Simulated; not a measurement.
# Effective band structure of HoGa3

Wanted: the spectral function A(k,E) of HoGa3 along the parent's path. Spin–orbit coupling is left out of the bands unless a step names it.

Calculated with an electronic-structure code; DFT, LDA+U, plane-wave PAW, default files, scalar-relativistic.

In doubt: a part-filled 4f shell, where there is one, can sit in one of many states, so energies may not be the lowest and differences between runs may mislead; derivatives with an open 4f shell can jump between states, which bears on forces and vibrations.

## (1) The structure

Symmetry: Pm-3m, No. 221, cubic system. The conventional cell has a = 4.235 Å, b = 4.235 Å, c = 4.235 Å, α = 90.00°, β = 90.00°, γ = 90.00°. Ho has 12 Ga at 2.99 Å nearest. Nearest to Ga lie 8 Ga at 2.99 Å and 4 Ho at 2.99 Å. Farther neighbours are not listed.

## (2) Effective bands

The supercell folds the bands of 4 small cells together. Projecting each state on the small cell's wave vectors undoes that and gives the initial-state part of what angle-resolved photoemission maps, without matrix elements.

Contents of input.yaml:

```yaml
crystal:
  lattice:
    - [4.235, 0.0, 0.0]
    - [0.0, 4.235, 0.0]
    - [0.0, 0.0, 4.235]
  atoms:
    - { symbol: Ho, position: [0.0, 0.0, 0.0], spin: 4.0 }
    - { symbol: Ga, position: [0.5, 0.5, 0.0] }
    - { symbol: Ga, position: [0.5, 0.0, 0.5] }
    - { symbol: Ga, position: [0.0, 0.5, 0.5] }
magnetization:
  spin_polarized: true
kpoints:
  mp_grid: { grid: [8, 8, 8] }
  band_path:
    path:
      - [[0.0, 0.0, 0.0], [0.0, 0.5, 0.0], [0.5, 0.5, 0.0], [0.0, 0.0, 0.0], [0.5, 0.5, 0.5], [0.0, 0.5, 0.0]]
      - [[0.5, 0.5, 0.5], [0.5, 0.5, 0.0]]
    npoints: 8
scf:
  occupations: { method: fermi_dirac, width: 0.05 }
  n_extra_bands: 10
hamiltonian:
  xc: lda
  pseudopotentials: { kind: paw }
  hubbard: [{ species: Ho, l: f, u_eff: 6 }]
output:
  forces: true
  stress: true
  dos:
    projected: true
    de: 0.05
    e_range: [-30, 12]
    nscf_kmesh: { grid: [12, 12, 12] }
  fatbands: true
  eigenstates:
    kpoints:
      - [0.0, 0.0, 0.0]
      - [0.0, 0.08333333, 0.0]
      - [0.0, 0.16666667, 0.0]
      - [0.0, 0.25, 0.0]
      - [0.0, 0.33333333, 0.0]
      - [0.0, 0.41666667, 0.0]
      # [... 44 more points ...]
      - [0.16666667, 0.0, 0.0]
      - [0.08333333, 0.0, 0.0]
    e_range: [-9.0, 4.0]
    unfold: { supercell_matrix: [[-1, 1, 1], [1, -1, 1], [1, 1, -1]] }
```

Command:

```bash
dft run input.yaml --threads 4 --pin off --max-ram 8192MiB --backend cpu --events-out ev --progress --plain --runs-dir out
```

Numbers of over 12 decimals in the logs are rounded to 6 here.

Log:

```text
Ho: projections on atomic orbitals take those of the free atom [Kr 4d10] 4f11 5s2 5p6 5d0 6s2, of charge +0.00 (hamiltonian.pseudopotentials.projection_atoms); the dataset's partial waves leave at most 4.5e-4 of an orbital's norm unspanned inside its sphere
Ga: projections on atomic orbitals take those of the free atom [Ar] 3d10 4s2 4p1, of charge +0.00 (hamiltonian.pseudopotentials.projection_atoms); the dataset's partial waves leave at most 1.1e-6 of an orbital's norm unspanned inside its sphere
scf.n_extra_bands = 10 over 30 filled bands (N_el = 60.0): the run solves 40 bands
Engine: dft, x86_64-unknown-linux-gnu
Pseudopotentials: kind: paw
Pseudopotential: Ho, paw, valence charge 21, recommended cutoff 420 eV (normal), Ho.paw
Pseudopotential: Ga, paw, valence charge 13, recommended cutoff 420 eV (normal), Ga.paw
Functional definition: SPW92
  exchange = slater_x
  correlation = pw_c
Crystal: 4 atoms, lattice volume = 75.956 Å³
Basis set: ecut = 420 eV, 1503 PW (Γ)
Bands: 40, of which v1, the nominal top of the filled ones, is band 30 counted from 1 (29 counted from 0)
Symmetry: 48 space group operations
Space group: Pm-3m (ITA 221), of the structure as read, at distance tolerance 4.2e-5 Å
Magnetic group: BNS 221.92 (UNI 1594), of the structure as read, at distance tolerance 4.2e-5 Å
k-points: 35 of 512
Non-local potential: Ho, projectors of the file, l = 0: 3, l = 1: 2, l = 2: 2, l = 3: 3
Non-local potential: Ga, projectors of the file, l = 0: 2, l = 1: 2, l = 2: 3, l = 3: 1
PAW form: soft (Blöchl's): semilocal exchange-correlation on the pseudo side does not see the compensation charge
PAW frozen core: Ho, regenerated for the run's functional, and the local potential with it (the file was generated under x = pbe(κ = 0.804, μ = 0.219515), c = pbe(β = 0.066725))
PAW frozen core: Ga, regenerated for the run's functional, and the local potential with it (the file was generated under x = pbe(κ = 0.804, μ = 0.219515), c = pbe(β = 0.066725))
PAW one-centre angular grid: Ho, 590 points (default); XC on 64 Gauss nodes
PAW one-centre angular grid: Ga, 590 points (default); XC on 64 Gauss nodes
Initial density: superposition of atomic densities (chi_scale 0.1, normalization cell, long waves kept (reshape's long-wave potential 0.00 eV rms))
Initial wavefunctions: pseudopotential atomic-orbital guess
Functional: x = slater, c = lda
SCF iter   1: F=—  HF=-22222.342429 eV  |F-HF|=—  |Δ(HF+E_count)|=         —  Δρ=3.48e-2 (↑3.06e-2 ↓3.48e-2)  dr2=3.90e0  dr2_m=2.69e-1  M=3.777 μB ∫|m|=3.886 μB  β_m=0.30  ethr=3.10e-3  ⟨swp⟩=5.2  Hψ=10347  notcnv=0  defer=3
preconditioner: auto → Kerker (q_TF=auto, 2.623 Å⁻¹)  [metal: Δε(μ)=0.008 eV  Ē_g=14.246 eV  σ=0.050 eV  W_gap=0.04  n_scr=26 (ndim 8)  ℏωp=32.4 eV  f_vac=0.000  D(μ)=1.53/eV (n_scr^D=6)]
spin=Collinear: Kerker preconditioning applied to the charge; magnetization (m = ρ↑ − ρ↓) channel mixes plain (no charge-response kernel on spin).
SCF iter   2: F=—  HF=-22221.638040 eV  |F-HF|=—  |Δ(HF+E_count)|=   7.04e-1  Δρ=3.00e-2 (↑2.09e-2 ↓3.00e-2)  dr2=1.72e0  dr2_m=2.35e-1  M=3.880 μB ∫|m|=3.945 μB  β_m=0.63  ethr=3.10e-3  ⟨swp⟩=2.6  Hψ=4825  notcnv=0
SCF iter   3: F=—  HF=-22221.664370 eV  |F-HF|=—  |Δ(HF+E_count)|=   2.63e-2  Δρ=1.53e-2 (↑8.74e-3 ↓1.53e-2)  dr2=2.71e-1  dr2_m=4.91e-2  M=4.048 μB ∫|m|=4.104 μB  β_m=0.65  ethr=2.86e-3  ⟨swp⟩=3.0  Hψ=5922  notcnv=0
SCF iter   4: F=—  HF=-22221.598703 eV  |F-HF|=—  |Δ(HF+E_count)|=   6.57e-2  Δρ=5.37e-3 (↑5.37e-3 ↓3.55e-3)  dr2=2.46e-2  dr2_m=7.46e-3  M=4.060 μB ∫|m|=4.118 μB  β_m=0.64  ethr=4.52e-4  ⟨swp⟩=2.9  Hψ=6062  notcnv=0
SCF iter   5: F=—  HF=-22221.617616 eV  |F-HF|=—  |Δ(HF+E_count)|=   1.89e-2  Δρ=1.79e-3 (↑1.79e-3 ↓1.27e-3)  dr2=9.00e-3  dr2_m=1.59e-4  M=4.047 μB ∫|m|=4.108 μB  β_m=0.82  ethr=4.11e-5  ⟨swp⟩=2.0  Hψ=5772  notcnv=0
SCF iter   6: F=—  HF=-22221.621452 eV  |F-HF|=—  |Δ(HF+E_count)|=   3.84e-3  Δρ=1.89e-3 (↑9.64e-4 ↓1.89e-3)  dr2=4.84e-3  dr2_m=2.04e-4  M=4.040 μB ∫|m|=4.102 μB  β_m=0.65  ethr=1.50e-5  ⟨swp⟩=2.0  Hψ=5587  notcnv=0
SCF iter   7: F=—  HF=-22221.619691 eV  |F-HF|=—  |Δ(HF+E_count)|=   1.76e-3  Δρ=1.42e-3 (↑3.41e-4 ↓1.42e-3)  dr2=2.05e-3  dr2_m=2.65e-4  M=4.035 μB ∫|m|=4.097 μB  β_m=0.83  ethr=8.06e-6  ⟨swp⟩=2.0  Hψ=5226  notcnv=0
SCF iter   8: F=—  HF=-22221.620319 eV  |F-HF|=—  |Δ(HF+E_count)|=   6.27e-4  Δρ=2.36e-4 (↑1.06e-4 ↓2.36e-4)  dr2=1.40e-4  dr2_m=1.03e-5  M=4.032 μB ∫|m|=4.093 μB  β_m=0.91  ethr=3.42e-6  ⟨swp⟩=2.0  Hψ=5049  notcnv=0
SCF iter   9: F=—  HF=-22221.620277 eV  |F-HF|=—  |Δ(HF+E_count)|=   4.19e-5  Δρ=1.36e-4 (↑4.37e-5 ↓1.36e-4)  dr2=1.53e-5  dr2_m=4.10e-6  M=4.033 μB ∫|m|=4.093 μB  β_m=0.96  ethr=2.34e-7  ⟨swp⟩=2.1  Hψ=5065  notcnv=0
SCF iter  10: F=—  HF=-22219.613852 eV  |F-HF|=—  |Δ(HF+E_count)|=         —  Δρ=1.04e-1 (↑1.68e-2 ↓1.04e-1)  dr2=5.62e0  dr2_m=2.49e0  M=3.024 μB ∫|m|=3.045 μB  β_m=0.96  ethr=2.54e-8  ⟨swp⟩=2.0  Hψ=5058  notcnv=0
Mixer restart at iter 10: flushing history
SCF iter  11: F=—  HF=-22226.085793 eV  |F-HF|=—  |Δ(HF+E_count)|=    6.47e0  Δρ=5.49e-2 (↑5.49e-2 ↓3.13e-2)  dr2=3.52e0  dr2_m=1.01e-1  M=3.017 μB ∫|m|=3.042 μB  β_m=0.82  ethr=2.54e-8  ⟨swp⟩=9.7  Hψ=19706  notcnv=2
SCF iter  12: F=—  HF=-22224.013227 eV  |F-HF|=—  |Δ(HF+E_count)|=    2.07e0  Δρ=4.46e-2 (↑4.46e-2 ↓4.02e-2)  dr2=4.44e0  dr2_m=3.72e-3  M=3.082 μB ∫|m|=3.098 μB  β_m=0.63  ethr=2.54e-8  ⟨swp⟩=7.0  Hψ=17011  notcnv=0
SCF iter  13: F=—  HF=-22221.939685 eV  |F-HF|=—  |Δ(HF+E_count)|=    2.07e0  Δρ=2.53e-2 (↑2.53e-2 ↓2.16e-2)  dr2=1.45e0  dr2_m=2.50e-3  M=3.074 μB ∫|m|=3.091 μB  β_m=0.49  ethr=2.54e-8  ⟨swp⟩=6.3  Hψ=15118  notcnv=0
SCF iter  14: F=—  HF=-22221.126098 eV  |F-HF|=—  |Δ(HF+E_count)|=   8.14e-1  Δρ=2.59e-3 (↑2.59e-3 ↓1.26e-3)  dr2=4.77e-3  dr2_m=5.76e-4  M=3.059 μB ∫|m|=3.078 μB  β_m=0.58  ethr=2.54e-8  ⟨swp⟩=6.9  Hψ=15812  notcnv=1
SCF iter  15: F=—  HF=-22221.197053 eV  |F-HF|=—  |Δ(HF+E_count)|=   7.10e-2  Δρ=9.22e-3 (↑2.82e-3 ↓9.22e-3)  dr2=2.18e-2  dr2_m=2.46e-2  M=3.129 μB ∫|m|=3.150 μB  β_m=0.75  ethr=2.54e-8  ⟨swp⟩=3.4  Hψ=8590  notcnv=0  recentre
SCF iter  16: F=—  HF=-22221.232549 eV  |F-HF|=—  |Δ(HF+E_count)|=   3.55e-2  Δρ=1.02e-3 (↑1.02e-3 ↓7.97e-4)  dr2=2.09e-3  dr2_m=2.10e-5  M=3.140 μB ∫|m|=3.176 μB  β_m=0.64  ethr=2.54e-8  ⟨swp⟩=5.9  Hψ=12046  notcnv=0
SCF iter  17: F=—  HF=-22221.234059 eV  |F-HF|=—  |Δ(HF+E_count)|=   1.51e-3  Δρ=8.24e-4 (↑8.24e-4 ↓5.89e-4)  dr2=5.28e-5  dr2_m=3.45e-4  M=3.143 μB ∫|m|=3.183 μB  β_m=0.61  ethr=2.54e-8  ⟨swp⟩=3.9  Hψ=8463  notcnv=1
SCF iter  18: F=—  HF=-22221.233263 eV  |F-HF|=—  |Δ(HF+E_count)|=   7.96e-4  Δρ=7.81e-4 (↑8.64e-5 ↓7.81e-4)  dr2=3.94e-4  dr2_m=1.17e-4  M=3.139 μB ∫|m|=3.179 μB  β_m=0.80  ethr=2.54e-8  ⟨swp⟩=3.0  Hψ=5852  notcnv=1
Symmetry: 24 space group operations
k-points: 45 of 512
Initial density: handed on by an earlier stage of this run
SCF iter   1: F=—  HF=-22221.630021 eV  |F-HF|=—  |Δ(HF+E_count)|=         —  Δρ=1.58e-2 (↑9.39e-5 ↓1.58e-2)  dr2=1.96e-2  dr2_m=4.36e-2  M=4.043 μB ∫|m|=4.102 μB  ethr=1.67e-6  ⟨swp⟩=7.3  Hψ=19445  notcnv=0  defer=82
iteration 1: the SCF starts in the orbital order of the open f shells that the search before it chose, by its bands or by converging an SCF in each of two, with that order's moments; the next order that was found lies 337 meV higher
preconditioner: auto → Kerker (q_TF=auto, 2.623 Å⁻¹)  [metal: Δε(μ)=0.051 eV  Ē_g=15.505 eV  σ=0.050 eV  W_gap=0.25  n_scr=26 (ndim 8)  ℏωp=32.4 eV  f_vac=0.000  D(μ)=1.28/eV (n_scr^D=6)]
spin=Collinear: Kerker preconditioning applied to the charge; magnetization (m = ρ↑ − ρ↓) channel mixes plain (no charge-response kernel on spin).
SCF iter   2: F=—  HF=-22221.633494 eV  |F-HF|=—  |Δ(HF+E_count)|=   3.47e-3  Δρ=3.84e-4 (↑1.97e-4 ↓3.84e-4)  dr2=1.72e-4  dr2_m=1.91e-5  M=4.043 μB ∫|m|=4.102 μB  β_m=0.30  ethr=1.67e-6  ⟨swp⟩=3.0  Hψ=8665  notcnv=0
SCF iter   3: F=—  HF=-22221.633388 eV  |F-HF|=—  |Δ(HF+E_count)|=   1.06e-4  Δρ=1.17e-4 (↑1.17e-4 ↓8.45e-5)  dr2=4.24e-6  dr2_m=5.40e-6  M=4.044 μB ∫|m|=4.103 μB  β_m=0.36  ethr=2.87e-7  ⟨swp⟩=2.0  Hψ=6441  notcnv=0
SCF iter   4: F=—  HF=-22221.633401 eV  |F-HF|=—  |Δ(HF+E_count)|=   1.30e-5  Δρ=7.54e-5 (↑7.54e-5 ↓3.38e-5)  dr2=1.03e-6  dr2_m=1.69e-6  M=4.045 μB ∫|m|=4.103 μB  β_m=0.58  ethr=7.06e-9  ⟨swp⟩=2.0  Hψ=6229  notcnv=0
SCF iter   5: F=—  HF=-22221.633410 eV  |F-HF|=—  |Δ(HF+E_count)|=   8.37e-6  Δρ=2.04e-5 (↑1.51e-5 ↓2.04e-5)  dr2=7.44e-7  dr2_m=1.38e-8  M=4.045 μB ∫|m|=4.104 μB  β_m=0.79  ethr=1.72e-9  ⟨swp⟩=2.2  Hψ=6357  notcnv=0
SCF iter   6: F=—  HF=-22221.633410 eV  |F-HF|=—  |Δ(HF+E_count)|=   5.86e-8  Δρ=7.23e-6 (↑7.20e-6 ↓7.23e-6)  dr2=1.30e-7  dr2_m=1.72e-10  M=4.045 μB ∫|m|=4.104 μB  β_m=0.66  ethr=1.24e-9  ⟨swp⟩=2.0  Hψ=5568  notcnv=0
SCF iter   7: F=-22221.633410 eV  HF=-22221.633410 eV  |F-HF|=1.48e-9  |Δ(HF+E_count)|=   1.08e-7  Δρ=1.34e-6 (↑1.26e-6 ↓1.34e-6)  dr2=7.94e-9  dr2_m=3.51e-10  M=4.045 μB ∫|m|=4.104 μB  ethr=1.67e-10  ⟨swp⟩=5.2  Hψ=13743  notcnv=0
SCF 1 converged in 7 iterations: F = -22221.633410 eV  dr2 = 7.94e-9
  greatest PAW one-centre occupation: 0.995 electrons in one spin orbital (limit 2), on the Ga atom at site 3 (counted from 0), in its partial waves of l = 2
NSCF: frozen V_eff on 50 k-points
NSCF: frozen V_eff on 119 k-points
[...]
SCF converged after 25 iterations (18 of them in the search for the orbital order of the open f shells)
Magnetization: 4.0450 μB (32.0225 up, 27.9775 down)
Absolute magnetization: 4.0960 μB (∫|ρ↑−ρ↓|, with the PAW one-centre terms)
Spin contamination: 0.0222 ħ² per cell (⟨S²⟩ above its minimum at these occupations)
Per-site moments (μB) at R_I (Å): [(4.028223, 1.235271), (-0.00520364, 1.235271), (-0.00520364, 1.235271), (-0.00520364, 1.235271)]
Free energy (F): -22221.633410 eV
Harris-Foulkes:  -22221.633410 eV  (|F-HF|=1.48e-9)
Internal energy: -22221.622811 eV  (E = F + TS)
E sigma→0 (E₀):  -22221.628110 eV
Entropy (-TS):   -0.010599 eV (-2.650 meV/atom)
Fermi energy:    12.293564 eV
--- Per-component energies (eV) ---
  E_band       = -64.595195
  E_kinetic    = 730.423551
  E_local      = -8651.379317  (includes V_loc(G=0)·N_el)
  E_nonlocal   = 1881.777614
  E_hartree    = 3916.980011
  E_xc         = -407.243788
  E_vxc        = -408.395448  (∫ρ·V_xc dr)
  E_hubbard    = 0.206965  (on-site DFT+U / exact-exchange correction)
  E_vhub       = -29.609627  (the Hubbard potential's part of the band-sum identity)
  E_paw        = -12500.145710  (= ΣΔE_a)
  E_vpaw       = -1421.374368  (= ΣTr[D̂ρ^β])
  E_aug_tail   = -0.000338  (compensation charges beyond the density's cutoff)
  E_ewald      = -7199.151400
  E_core_change = 6.909600  (= ΣΔE_core)
  E_smearing   = -0.010599  (= −TS)
  E_closure    = -0.000000  (closes the sum)
  Σ components = -22221.633410   (vs F -22221.633410, Δ=0.00e0)
--- Forces (eV/Å), atoms counted from 1 ---
  atom   1  Ho     0.00000000     0.00000000     0.00000000
  atom   2  Ga     0.00000000    -0.00000000     0.00000000
  atom   3  Ga     0.00000000    -0.00000000     0.00000000
  atom   4  Ga     0.00000000    -0.00000000     0.00000000
  max |Σ_I F_I| component: 7.94e-29 eV/Å
--- Stress (GPa, compression-positive) ---
       -5.530363      -0.000000       0.000000
       -0.000000      -5.530363       0.000000
        0.000000       0.000000      -5.530363
  P = ⅓ Tr σ = -5.5304 GPa (-55.304 kbar)
--- Band table (eV; the first three rows and the last of 90) ---
  k-point 0 ↑: bands = [... 26 lower, 4.3958, 8.7634, 8.7634, 10.9108, 10.9108, 10.9108, 14.7522, 14.7522, ... 6 higher]
  k-point 1 ↑: bands = [... 26 lower, 4.3997, 8.0852, 8.8874, 10.8854, 10.8857, 11.3566, 14.4366, 14.4379, ... 6 higher]
  k-point 2 ↑: bands = [... 26 lower, 4.4094, 6.8178, 9.2583, 10.7990, 10.7996, 12.2189, 13.2450, 14.1115, ... 6 higher]
  k-point 44 ↓: bands = [... 26 lower, 10.2260, 10.2260, 10.2260, 13.1555, 13.1555, 13.1555, 13.2497, 14.9275, ... 6 higher]
Occupation matrices written to <dir>
```

It took 45 s on 4 threads of Intel Xeon Platinum 8259CL at 2.50GHz (Skylake/Cascade Lake), shared host; peak memory 0.85 GiB.

This step gave:

```yaml
free_energy: -22221.6334 eV
energy_at_zero_smearing: -22221.6281 eV
smearing_term_ts: 0.01060 eV
fermi_energy: 12.29 eV
magnetization: 4.045 μB
absolute_magnetization: 4.096 μB
site_moments: 4.028, -0.005204, -0.005204, -0.005204 μB
symmetry_operations: 24
pressure: -5.530 GPa
zero_of_energy: Fermi level
share_of_occupied_states_in_no_projected_shell: 0.0011 of the occupied states in the window
dos_at_the_fermi_level: 1.883 states/eV/cell
```

A(k,E), total, spin up over k along the path and E. Zero: Fermi level.

Values in eV⁻¹, 12 rows by 16 columns, each cell a mean:
```
0.13 0.24 0.26 0.52 0.66 0.27 0.54 0.45 0.27 0.29 0.36 0.23 0.30 0.42 0.21 0.35
0.34 0.34 0.68 0.64 0.09 0.19 0.44 0.14 0.21 0.19 0.13 0.10 0.05 0.45 0.64 0.69
0.03 0.07 0.24 0.05 0.20 0.23 0.17 0.06 0.06 0.06 0.15 0.01 0.01 0.20 0.28 0.12
0.02 0.03 0.18 0.05 0.26 0.38 0.16 0.08 0.03 0.04 0.15 0.02 0.02 0.19 0.22 0.08
0.08 0.05 0.11 0.63 0.98 0.68 0.23 0.11 0.07 0.06 0.13 0.10 0.06 0.36 0.52 0.64
0.03 0.07 0.05 0.18 0.31 0.25 0.02 0.04 0.04 0.03 0.04 0.55 0.63 0.68 0.82 0.27
0.02 0.01 0.02 0.23 0.05 0.23 0.05 0.02 0.02 0.02 0.06 0.13 0.28 0.23 0.19 0.38
0.02 0.01 0.07 0.35 0.20 0.06 0.17 0.02 0.03 0.04 0.03 0.10 0.09 0.18 0.03 0.18
0.02 0.02 0.22 0.07 0.14 0.19 0.07 0.06 0.01 0.01 0.05 0.11 0.35 0.07 0.03 0.05
0.02 0.04 0.26 0.03 0.03 0.18 0.31 0.04 0.02 0.02 0.04 0.44 0.28 0.05 0.05 0.03
0.16 0.25 0.37 0.17 0.17 0.19 0.43 0.19 0.16 0.16 0.29 0.35 0.20 0.25 0.20 0.17
1.16 1.43 1.19 1.17 1.17 1.19 1.28 1.46 1.16 1.16 1.50 1.17 1.16 1.19 1.19 1.17
```
Columns: k along the path (Å⁻¹) from 0 to 6.66 (not evenly spaced); rows upwards: E (eV) from -8.72 to 3.57.

A(k,E), total, spin dn over k along the path and E. Zero: Fermi level.

Values in eV⁻¹, 12 rows by 16 columns, each cell a mean:
```
0.32 0.35 0.48 0.76 0.41 0.26 0.45 0.37 0.29 0.27 0.25 0.18 0.23 0.46 0.24 0.57
0.19 0.31 0.58 0.36 0.16 0.18 0.41 0.15 0.16 0.15 0.16 0.08 0.06 0.40 0.69 0.52
0.78 0.78 0.92 0.81 0.93 0.97 0.92 0.81 0.80 0.80 0.88 0.78 0.78 0.94 0.96 0.87
0.11 0.14 0.29 0.14 0.35 0.50 0.37 0.18 0.12 0.13 0.26 0.11 0.12 0.32 0.33 0.17
0.10 0.08 0.13 0.64 1.04 0.69 0.14 0.12 0.09 0.07 0.15 0.13 0.09 0.45 0.67 0.68
0.04 0.06 0.05 0.19 0.25 0.26 0.03 0.04 0.04 0.04 0.04 0.57 0.64 0.62 0.71 0.26
0.03 0.02 0.03 0.27 0.06 0.21 0.06 0.03 0.02 0.03 0.07 0.11 0.25 0.22 0.17 0.41
0.03 0.02 0.10 0.34 0.22 0.07 0.17 0.04 0.05 0.05 0.05 0.13 0.12 0.19 0.04 0.16
0.44 0.44 0.65 0.50 0.55 0.60 0.56 0.45 0.43 0.43 0.44 0.57 0.78 0.49 0.46 0.48
0.22 0.23 0.46 0.23 0.25 0.41 0.45 0.26 0.22 0.22 0.25 0.62 0.47 0.26 0.26 0.23
0.02 0.11 0.22 0.02 0.02 0.04 0.29 0.05 0.02 0.02 0.15 0.19 0.05 0.10 0.06 0.02
0.01 0.29 0.04 0.01 0.01 0.03 0.12 0.31 0.01 0.01 0.35 0.02 0.01 0.04 0.03 0.01
```
Columns: k along the path (Å⁻¹) from 0 to 6.66 (not evenly spaced); rows upwards: E (eV) from -8.72 to 3.57.

Electronic bands along the path, in eV, zero at the Fermi level; # counts the bands kept:

| point | up #12 | up #13 | up #14 | up #15 | down #8 | down #9 | down #10 | down #11 |
| --- | --- | --- | --- | --- | --- | --- | --- | --- |
| Γ | -1.40 | -1.40 | 2.44 | 2.44 | -1.40 | -1.40 | 0.89 | 0.89 |
| halfway | -1.51 | -0.09 | 0.93 | 1.80 | -1.46 | -0.08 | 0.77 | 0.78 |
| X | -1.68 | -1.35 | 1.81 | 1.81 | -1.58 | -1.19 | 0.69 | 0.84 |
| halfway | -1.23 | 0.19 | 0.78 | 1.05 | -1.12 | 0.26 | 0.51 | 0.84 |
| M | -0.51 | -0.51 | 1.39 | 1.99 | -0.34 | -0.34 | 0.77 | 0.78 |
| halfway | -1.29 | -0.56 | 0.47 | 1.59 | -1.16 | -0.54 | 0.61 | 0.81 |
| Γ | -1.40 | -1.40 | 2.44 | 2.44 | -1.40 | -1.40 | 0.89 | 0.89 |
| halfway | -1.07 | -1.07 | 1.32 | 2.42 | -0.94 | -0.94 | 0.78 | 0.83 |
| R | -2.19 | -2.19 | -2.19 | 2.37 | -2.08 | -2.08 | -2.08 | 0.84 |
| halfway | -2.03 | -1.97 | 0.22 | 2.94 | -1.93 | -1.84 | 0.22 | 0.83 |
| X | -1.68 | -1.35 | 1.81 | 1.81 | -1.58 | -1.19 | 0.69 | 0.84 |
| jump to R | -2.19 | -2.19 | -2.19 | 2.37 | -2.08 | -2.08 | -2.08 | 0.84 |
| halfway | -1.91 | -1.50 | -1.50 | 3.15 | -1.96 | -1.39 | -1.38 | 0.83 |
| M | -0.51 | -0.51 | 1.39 | 1.99 | -0.34 | -0.34 | 0.77 | 0.78 |

Of the projections kept (Ho s, Ho d, Ho f, Ga s, Ga p, not projected), the largest for each band there; the rest of the weight can lie on other orbitals:

| point | up #12 | up #13 | up #14 | up #15 | down #8 | down #9 | down #10 | down #11 |
| --- | --- | --- | --- | --- | --- | --- | --- | --- |
| Γ | Ga p 0.98 | Ga p 0.98 | Ho d 0.97 | Ho d 0.97 | Ga p 0.94 | Ga p 0.94 | Ho f 0.96 | Ho f 0.96 |
| X | Ga p 0.54 | Ho d 0.71 | Ga p 0.96 | Ga p 0.96 | Ga p 0.56 | Ho d 0.70 | Ho f 0.89 | Ho f 0.97 |
| M | Ho d 0.61 | Ho d 0.61 | Ga p 0.68 | Ga p 0.96 | Ho d 0.59 | Ho d 0.59 | Ho f 0.98 | Ho f 0.92 |
| Γ | Ga p 0.98 | Ga p 0.98 | Ho d 0.97 | Ho d 0.97 | Ga p 0.94 | Ga p 0.94 | Ho f 0.96 | Ho f 0.96 |
| R | Ga p 0.95 | Ga p 0.95 | Ga p 0.95 | Ho s 0.98 | Ga p 0.94 | Ga p 0.94 | Ga p 0.94 | Ho f 1.00 |
| X | Ga p 0.54 | Ho d 0.71 | Ga p 0.96 | Ga p 0.96 | Ga p 0.56 | Ho d 0.70 | Ho f 0.89 | Ho f 0.97 |

[end of part 1 of 2]

[Logs are printed without paths, hosts, clocks, repeated set-up lines and the standing remarks that a program may print on its own settings, such as how far it seeks lower states.]

[Hosts, paths, dates, database ids (printed as entryN), source tags and the programs' standing remarks are cut or masked in the printed files.]

[Maps of the electrostatic potential energy from the program leave out the sawtooth potential of an applied field or a dipole correction, so their vacuum need not be flat; work functions include it.]
